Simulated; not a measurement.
# Cost against accuracy in the optics of MnH2O2 (model structure)

How far do the settings move the optical read-outs of MnH2O2 (model structure)? The structure is a model built here, which may or may not match a known phase.

Method: DFT, PBE+U, plane-wave PAW, default files, scalar-relativistic, independent-particle optical response without local fields.

This is a report of a sequence of runs, with most program output left out.

## Step 1: Starting point

The cell holds 5 atoms: 1 Mn, 2 O and 2 H. Its edges and angles: a = 3.131 Å, b = 3.131 Å, c = 31.711 Å, α = 90.0°, β = 90.0°, γ = 60.0°. All Mg replaced by Mn in a single layer of MgH2O2. Vacuum lies along c. The height across the vacuum is the one that the program set for its solve, not the one typed.

Structure file:

```cif
data_structure
_symmetry_space_group_name_H-M 'P 1'
_symmetry_Int_Tables_number 1
_cell_length_a 3.1311
_cell_length_b 3.1311
_cell_length_c 31.7114
_cell_angle_alpha 90.000
_cell_angle_beta 90.000
_cell_angle_gamma 60.000
_cell_volume 269.24
loop_
_atom_site_label
_atom_site_type_symbol
_atom_site_fract_x
_atom_site_fract_y
_atom_site_fract_z
_atom_site_occupancy
Mn1 Mn 0.33330 0.33330 0.31498 1
O2 O 0.00000 0.00000 0.34776 1
O3 O 0.66660 0.66660 0.28220 1
H4 H 0.97170 0.97170 0.37735 1
H5 H 0.69490 0.69490 0.25261 1
```

## Step 2: Relaxation

Spectra hang on bond lengths, so the cell is first brought to its minimum.

This step: DFT, PBE+U, plane-wave PAW, default files, scalar-relativistic, relaxation.

input.yaml reads:

```yaml
crystal:
  lattice:
    - [3.13108537, 0.0, 0.0]
    - [1.56554269, 2.71159947, 0.0]
    - [0.0, 0.0, 19.9770838]
  atoms:
    - { symbol: Mn, position: [0.3333, 0.3333, 0.5], spin: 4.0 }
    - { symbol: O, position: [0.0, 0.0, 0.5520372] }
    - { symbol: O, position: [0.6666, 0.6666, 0.4479628] }
    - { symbol: H, position: [0.9717, 0.9717, 0.5990063] }
    - { symbol: H, position: [0.6949, 0.6949, 0.4009937] }
  periodic: [true, true, false]
magnetization:
  spin_polarized: true
kpoints:
  mp_grid: { grid: [10, 10, 1] }
scf:
  occupations: { method: fermi_dirac, width: 0.05 }
hamiltonian:
  xc: pbe
  pseudopotentials: { kind: paw }
  hubbard: [{ species: Mn, l: d, u_eff: 3.9 }]
output:
  forces: true
  stress: true
relax:
  f_tol: 0.02
  max_steps: 50
  cell: {}
```

Launch:

```console
$ dft run input.yaml --threads 4 --pin off --max-ram 8192MiB --backend cpu --events-out ev --progress --plain --runs-dir out
```

It took 50 s on 4 threads of Intel Xeon Platinum 8488C (Sapphire Rapids), shared host; peak memory 0.98 GiB; 3.1 min of CPU time.

With the open boundary the program solves in a cell lengthened to 31.7 Å along the normal; volumes below are of that cell.

Step by step:

```csv
step,energy less that of the first step (eV),largest force component (eV/Å),volume (Å³)
1,0.0000,0.8582,269.24
2,-0.3789,0.3617,286.83
3,-0.4659,0.1962,304.51
4,-0.4694,0.0498,307.26
5,-0.4701,0.0181,307.26
6,-0.4709,0.0860,307.14
7,-0.4710,0.0003,307.24
8*,-0.5340,0.0097,307.24
9,-0.5373,0.0058,313.11
10,-0.5354,0.0014,316.25
11,-0.5360,0.0002,315.66
12*,-0.5428,0.0015,315.66
12*,-0.5428,0.0015,315.66
```

Relaxation steps marked * repeat the geometry before them on a plane-wave basis chosen anew for their cell, so energy and pressure can jump there.

Forces are held to the 4 operations that the run works with; a distortion that breaks them can't arise in this run.

```csv
cell as run,before,after,change
a (Å),3.131,3.390,+8.3 %
b (Å),3.131,3.390,+8.3 %
```

The atoms that moved most (Å, along periodic axes as changes of fractional coordinates times the final cell, across vacuum about the mean position):

```csv
atom,dx,dy,dz,length
H4,0.144,0.083,0.057,0.176
H5,-0.144,-0.083,-0.057,0.176
O2,0.000,0.000,0.029,0.029
O3,0.000,0.000,-0.029,0.029
```

Final coordinates:

```cif
data_structure
_symmetry_space_group_name_H-M 'P 1'
_symmetry_Int_Tables_number 1
_cell_length_a 3.3903
_cell_length_b 3.3903
_cell_length_c 31.7114
_cell_angle_alpha 90.000
_cell_angle_beta 90.000
_cell_angle_gamma 59.997
_cell_volume 315.66
loop_
_atom_site_label
_atom_site_type_symbol
_atom_site_fract_x
_atom_site_fract_y
_atom_site_fract_z
_atom_site_occupancy
Mn1 Mn 0.33330 0.33330 0.31498 1
O2 O 0.99997 0.99997 0.34867 1
O3 O 0.66663 0.66663 0.28130 1
H4 H 0.99997 0.99997 0.37915 1
H5 H 0.66663 0.66663 0.25081 1
```

The relaxation ends with a largest force component of 0.0015 eV/Å.

## Step 3: Spectrum

With the density converged, the vertical transitions are summed over the zone.

This step: DFT, PBE+U, plane-wave PAW, default files, scalar-relativistic, independent-particle optical response without local fields.

input.yaml reads:

```yaml
crystal:
  lattice:
    - [3.3903245684, 9.85044e-05, 0.0]
    - [1.6952475969, 2.936057948, 0.0]
    - [0.0, 0.0, 19.07]
  atoms:
    - { symbol: Mn, position: [0.3333, 0.3333, 0.5], spin: 4.0 }
    - { symbol: O, position: [-2.66132e-05, -2.66132e-05, 0.5560137069] }
    - { symbol: O, position: [0.6666266132, 0.6666266132, 0.4439862931] }
    - { symbol: H, position: [0.9999685207, 0.9999685207, 0.6067094346] }
    - { symbol: H, position: [0.6666314793, 0.6666314793, 0.3932905654] }
magnetization:
  spin_polarized: true
kpoints:
  mp_grid: { grid: [9, 9, 1] }
scf:
  occupations: { method: gaussian, width: 0.02 }
hamiltonian:
  xc: pbe
  pseudopotentials: { kind: paw }
  hubbard: [{ species: Mn, l: d, u_eff: 3.9 }]
output:
  optics:
    e_range: [0, 20]
    de: 0.05
    sigma: 0.1
    nscf_kmesh: { grid: [12, 12, 1] }
    bands: { spectra_wanted_up_to: 20 }
```

Run time: 36 s. Hardware: 4 threads; peak memory 1.9 GiB; 2.3 min of CPU time.

This step gave:

| Property | Result |
| --- | --- |
| magnetization | 5.000 μB |
| absolute magnetization | 5.000 μB |
| site moments | 4.314, 0.02409, 0.02409, 0.003072, 0.003072 μB |
| static polarisability along x | 0.8886 Å |
| onset (0.5 % absorbance, or the direct gap if higher) | 3.488 eV |
| strongest absorbance peak | 13.21 eV |
| peak absorbance | 7.796 % |
| least direct gap on the mesh | 1.538 eV |
| bands summed | 82 |
| spectra valid up to | 25.87 eV |
| program's estimate of the k-sum error in Im epsilon | 0.11 % |
| electrons in the f-sum | 13.66 |

The absorbance of the free sheet, E ∥ x or y has structure finer than the step of the table below, so its rows give means over 0.5 eV, whole bins alone (the curve runs from 0 to 20 eV). Peaks (eV: height): 8.25: 5.65, 8.70: 6.00, 12.00: 6.80, 13.20: 7.79, 17.90: 5.19.

Absorbance of the free sheet, E ∥ x or y against photon energy; means over each step:

photon energy (eV), absorbance of the free sheet, E ∥ x or y (%) and a bar:
```
      1.0       0.00 
      1.5       0.01 
      2.0       0.13 #
      2.5       0.42 ##
      3.0       0.34 ##
      3.5       0.74 ###
      4.0       1.45 #######
      4.5       1.15 #####
      5.0       1.05 #####
      5.5       1.40 ######
      6.0       1.48 #######
      6.5       2.59 ############
      7.0       3.73 #################
      7.5       4.18 ###################
      8.0       5.17 #######################
      8.5       4.96 #######################
      9.0       5.46 #########################
      9.5       3.56 ################
     10.0       3.58 ################
     10.5       3.41 ###############
     11.0       4.81 ######################
     11.5       5.43 #########################
     12.0       6.61 ##############################
     12.5       6.40 #############################
     13.0       5.99 ###########################
     13.5       6.25 ############################
     14.0       5.85 ###########################
     14.5       6.16 ############################
     15.0       5.45 #########################
     15.5       5.48 #########################
     16.0       4.50 ####################
     16.5       4.36 ####################
     17.0       4.06 ##################
     17.5       4.39 ####################
     18.0       4.60 #####################
     18.5       4.47 ####################
     19.0       4.18 ###################
     19.5       3.70 #################
```

## Step 4: Cutoff, 300 eV

The geometry of step 3 again, with the cutoff changed.

A check of the basis size.

Edit input.yaml of step 3 so:

```diff
@@ -21,2 +21,4 @@
   hubbard: [{ species: Mn, l: d, u_eff: 3.9 }]
+basis:
+  ecutwfc: 300
 output:
```

A lower cutoff is cheaper; the question is how far the property drifts.

The job ended after 26 s (4 threads; peak memory 1.6 GiB).

Read-outs, printed or worked out from the files:

| Item | Value |
| --- | --- |
| absolute magnetization | 5.001 μB |
| site moments | 4.320, 0.02336, 0.02336, 0.003101, 0.003101 μB |
| static polarisability along x | 0.8873 Å |
| onset (0.5 % absorbance, or the direct gap if higher) | 3.468 eV |
| strongest absorbance peak | 13.17 eV |
| peak absorbance | 7.691 % |
| least direct gap on the mesh | 1.539 eV |
| spectra valid up to | 25.82 eV |
| program's estimate of the k-sum error in Im epsilon | 0.1 % |
| electrons in the f-sum | 13.61 |

The absorbance of the free sheet has structure finer than the step of the table below, so its rows give means over 1 eV, whole bins alone (the curve runs from 0 to 20 eV). Peaks (eV: height): base run 8.2: 5.65, 8.7: 6.00, 12.0: 6.80, 13.2: 7.79, 17.9: 5.19; cutoff, 300 eV 8.2: 5.75, 8.7: 6.06, 11.9: 6.70, 13.2: 7.63, 14.6: 6.56, 17.9: 5.14.

The runs together. The absorbance of the free sheet by photon energy; means over each step:

```csv
photon energy (eV),base run (%),"cutoff, 300 eV (%)"
1,1.4e-4,1.4e-4
2,0.182,0.179
3,0.359,0.364
4,1.31,1.33
5,1.17,1.18
6,1.60,1.64
7,3.61,3.59
8,4.88,4.85
9,4.99,4.90
10,3.35,3.29
11,4.57,4.59
12,6.43,6.41
13,6.15,6.14
14,5.96,5.94
15,5.69,5.68
16,4.70,4.66
17,4.17,4.13
18,4.51,4.52
19,4.17,4.17
```

The static polarisability hardly moves (0.8886 to 0.8873 Å), the least direct gap stays at 1.54 eV, the onset goes from 3.49 to 3.47 eV and the strongest peak stays at 13.2 eV, in 70 % of the base run's time.

## Step 5: Functional LDA

Another local or semilocal functional on the same cell shows how much of the result is the choice of functional.

This step: DFT, LDA+U, plane-wave PAW, default files, scalar-relativistic, independent-particle optical response without local fields.

Edit input.yaml of step 4 so:

```diff
@@ -18,7 +18,5 @@
 hamiltonian:
-  xc: pbe
+  xc: lda
   pseudopotentials: { kind: paw }
   hubbard: [{ species: Mn, l: d, u_eff: 3.9 }]
-basis:
-  ecutwfc: 300
 output:
```

The job ended after 38 s (4 threads; peak memory 2 GiB; 2.4 min of CPU time).

This step gave:

* absolute magnetization: 5.000 μB
* site moments: 4.288, 0.02476, 0.02476, 0.002712, 0.002712 μB
* static polarisability along x: 0.9511 Å
* onset (0.5 % absorbance, or the direct gap if higher): 2.294 eV
* strongest absorbance peak: 13.05 eV
* peak absorbance: 7.749 %
* least direct gap on the mesh: 1.496 eV
* bands summed: 81
* spectra valid up to: 25.78 eV
* program's estimate of the k-sum error in Im epsilon: 0.13 %
* electrons in the f-sum: 13.67

The absorbance of the free sheet has structure finer than the step of the table below, so its rows give means over 0.5 eV, whole bins alone (the curve runs from 0 to 20 eV). Peaks (eV: height): base run 8.25: 5.65, 8.70: 6.00, 12.00: 6.80, 13.20: 7.79, 17.90: 5.19; functional LDA 7.95: 5.96, 8.55: 5.81, 11.85: 7.13, 13.05: 7.75, 13.85: 6.67, 14.60: 6.40, 17.25: 5.43.

The runs together. The absorbance of the free sheet by photon energy; means over each step:

```csv
photon energy (eV),base run (%),functional LDA (%)
1.0,0,0
1.5,0.0119,0.0169
2.0,0.130,0.128
2.5,0.419,0.517
3.0,0.342,0.428
3.5,0.739,0.828
4.0,1.45,1.66
4.5,1.15,1.35
5.0,1.05,1.19
5.5,1.40,1.58
6.0,1.48,1.84
6.5,2.59,3.42
7.0,3.73,3.93
7.5,4.18,4.73
8.0,5.17,5.36
8.5,4.96,5.05
9.0,5.46,4.80
9.5,3.56,3.58
10.0,3.58,3.88
10.5,3.41,3.76
11.0,4.81,5.23
11.5,5.43,6.22
12.0,6.61,6.90
12.5,6.40,6.16
13.0,5.99,6.13
13.5,6.25,6.03
14.0,5.85,5.97
14.5,6.16,6.24
15.0,5.45,5.32
15.5,5.48,5.37
16.0,4.50,4.61
16.5,4.36,4.03
17.0,4.06,4.17
17.5,4.39,4.76
18.0,4.60,4.24
18.5,4.47,4.23
19.0,4.18,4.00
19.5,3.70,3.65
```

The static polarisability goes from 0.889 to 0.951 Å, the least direct gap goes from 1.54 to 1.50 eV, the onset goes from 3.49 to 2.29 eV and the strongest peak goes from 13.2 to 13.1 eV, at about the same cost.

## Step 6: A changed input

In this try the input is made faulty on purpose, to show what that does.

This step: DFT, PBE+U, plane-wave PAW, default files, scalar-relativistic, independent-particle optical response without local fields.

Edit input.yaml of step 5 so:

```diff
@@ -17,4 +17,6 @@
   occupations: { method: gaussian, width: 0.02 }
+  n_extra_bands: 2
+  max_iter: 60
 hamiltonian:
-  xc: lda
+  xc: pbe
   pseudopotentials: { kind: paw }
@@ -27,2 +29,2 @@
     nscf_kmesh: { grid: [12, 12, 1] }
-    bands: { spectra_wanted_up_to: 20 }
+    bands: scf
```

Run time: 4.7 s. Hardware: 4 threads; peak memory 0.62 GiB.

The run ended with an error after its SCF cycle had converged; no result of it is taken.

The program's message: “Error: optics analysis refused: optics requires conduction headroom: all 17 computed bands are occupied; raise scf.n_extra_bands well above the filled count”

The fault put into the input: too few empty bands for the window (output.optics.bands = "scf" and scf.n_extra_bands = 2).

The base run's input doesn't have this fault.

## Step 7: Sum at the mesh points, 12×12×1

Without k·p interpolation the sum runs over the mesh points alone, as most programs do it; it is cheaper and noisier.

Edit input.yaml of step 6 so:

```diff
@@ -17,4 +17,2 @@
   occupations: { method: gaussian, width: 0.02 }
-  n_extra_bands: 2
-  max_iter: 60
 hamiltonian:
@@ -29,2 +27,3 @@
     nscf_kmesh: { grid: [12, 12, 1] }
-    bands: scf
+    kdotp_interpolation: "off"
+    bands: { spectra_wanted_up_to: 20 }
```

Elapsed: 20 s, on 4 threads; peak memory 1.4 GiB.

This step gave:

- site moments: 4.314, 0.02409, 0.02409, 0.003072, 0.003072 μB
- static polarisability along x: 0.8885 Å
- least direct gap on the mesh: 1.538 eV
- bands summed: 82
- spectra valid up to: 25.87 eV
- electrons in the f-sum: 13.65

The sum runs over mesh points 0.18 Å⁻¹ apart with no interpolation, so peaks are partly noise of the mesh and static values carry its error.

The absorbance of the free sheet has structure finer than the step of the table below, so its rows give means over 1 eV, whole bins alone (the curve runs from 0 to 20 eV). Peaks (eV: height): base run 8.2: 5.65, 8.7: 6.00, 12.0: 6.80, 13.2: 7.79, 17.9: 5.19; sum at the mesh points, 12×12×1 8.0: 6.29, 11.7: 6.71, 12.0: 7.69, 12.4: 7.42, 13.2: 7.76, 14.7: 6.87, 15.6: 6.38.

The runs together. Table of absorbance of the free sheet by photon energy; means over each step:

```csv
photon energy (eV),base run (%),"sum at the mesh points, 12×12×1 (%)"
1,1.4e-4,0
2,0.182,0.196
3,0.359,0.348
4,1.31,1.27
5,1.17,1.21
6,1.60,1.55
7,3.61,3.71
8,4.88,4.78
9,4.99,4.92
10,3.35,3.48
11,4.57,4.54
12,6.43,6.47
13,6.15,6.11
14,5.96,5.96
15,5.69,5.57
16,4.70,4.88
17,4.17,4.07
18,4.51,4.60
19,4.17,4.12
```

The static polarisability stays at 0.889 Å and the least direct gap stays at 1.54 eV, in 55 % of the base run's time.

## Step 8: Settings drawn wide

A setting or two is moved away from the usual value to see whether the spectrum cares.

Edit input.yaml of step 7 so:

```diff
@@ -14,3 +14,3 @@
 kpoints:
-  mp_grid: { grid: [9, 9, 1] }
+  mp_grid: { grid: [9, 9, 1], shift: [0.5, 0.5, 0.0] }
 scf:
@@ -27,3 +27,5 @@
     nscf_kmesh: { grid: [12, 12, 1] }
-    kdotp_interpolation: "off"
     bands: { spectra_wanted_up_to: 20 }
+basis:
+  ecutwfc: "22.0 Ry"
+  ecutrho_ratio: 8
```

It took 26 s on 4 threads; peak memory 1.7 GiB.

The run finished with changed settings (basis.ecutwfc = "22.0 Ry", kpoints.mp_grid.shift = [0.5, 0.5, 0.0] and basis.ecutrho_ratio = 8); it serves as a test.

The static polarisability hardly moves (0.8886 to 0.8876 Å), the least direct gap goes from 1.54 to 1.53 eV, the onset goes from 3.49 to 3.46 eV and the strongest peak stays at 13.2 eV, in 70 % of the base run's time.

The absorbance of the free sheet has structure finer than the step of the table below, so its rows give means over 0.5 eV, whole bins alone (the curve runs from 0 to 20 eV). Peaks (eV: height): sound run 8.25: 5.65, 8.70: 6.00, 12.00: 6.80, 13.20: 7.79, 17.90: 5.19; this run 8.20: 5.78, 8.70: 6.06, 11.95: 6.71, 13.15: 7.64, 14.55: 6.56, 17.90: 5.14.

The runs together. Table of absorbance of the free sheet by photon energy; means over each step:

```csv
photon energy (eV),sound run (%),this run (%)
1.0,0,0
1.5,0.0119,0.0124
2.0,0.130,0.128
2.5,0.419,0.415
3.0,0.342,0.341
3.5,0.739,0.796
4.0,1.45,1.47
4.5,1.15,1.11
5.0,1.05,1.12
5.5,1.40,1.34
6.0,1.48,1.49
6.5,2.59,2.71
7.0,3.73,3.67
7.5,4.18,4.20
8.0,5.17,5.20
8.5,4.96,4.95
9.0,5.46,5.27
9.5,3.56,3.45
10.0,3.58,3.50
10.5,3.41,3.43
11.0,4.81,4.80
11.5,5.43,5.49
12.0,6.61,6.53
12.5,6.40,6.33
13.0,5.99,6.08
13.5,6.25,6.09
14.0,5.85,5.86
14.5,6.16,6.18
15.0,5.45,5.43
15.5,5.48,5.44
16.0,4.50,4.43
16.5,4.36,4.35
17.0,4.06,4.06
17.5,4.39,4.36
18.0,4.60,4.64
18.5,4.47,4.44
19.0,4.18,4.21
19.5,3.70,3.69
```

## Step 9: Runs side by side

Missteps, static runs and runs along another axis are left out of this table.

Times are for 4 threads of Intel Xeon Platinum 8488C (Sapphire Rapids), shared host. The series side by side:

```csv
no.,run,static polarisability along x (Å),least direct gap on the mesh (eV),time,memory (GiB)
1,spectrum,0.8886,1.538,36 s,1.9
2,"cutoff, 300 eV",0.8873,1.539,26 s,1.6
3,functional LDA,0.9511,1.496,38 s,2.0
4,"sum at the mesh points, 12×12×1 (k not converged)",0.8885,1.538,20 s,1.4
```

## Step 10: Outcome

| Property | Result |
| --- | --- |
| static polarisability along x | 0.889 Å |
| onset (0.5 % absorbance, or the direct gap if higher) | 3.49 eV |
| strongest absorbance peak | 13.2 eV |
| peak absorbance | 7.80 % |

**Reading.** The static polarisability, missteps apart, moves most in “functional LDA” (+7 %). It changes by under 1 % in “cutoff, 300 eV” and “sum at the mesh points, 12×12×1”. The absorbance passes 0.5 % only at 3.49 eV, 1.95 eV above the least direct gap: the lowest transitions are weak or forbidden for this polarisation, or few states take part. Across the runs of step 9 the static polarisability along x runs from 0.887 Å (cutoff, 300 eV) to 0.951 Å (functional LDA), while the wall time spans a factor of 1.9. Excitons and phonon-assisted transitions are missing, and so are local fields. In the base run ε includes the program's bounded estimate of what the bands above those summed add. The magnetic state comes from one start and need not be the lowest. In the base run the cell is 19.1 Å high, and the in-plane polarisability is (ε − 1) times that height over 4π; a run in another cell uses its own height.

[Logs are printed without paths, hosts, clocks, repeated set-up lines and the standing remarks that a program may print on its own settings, such as how far it seeks lower states.]

[Hosts, paths, dates, database ids (printed as entryN), source tags and the programs' standing remarks are cut or masked in the printed files.]
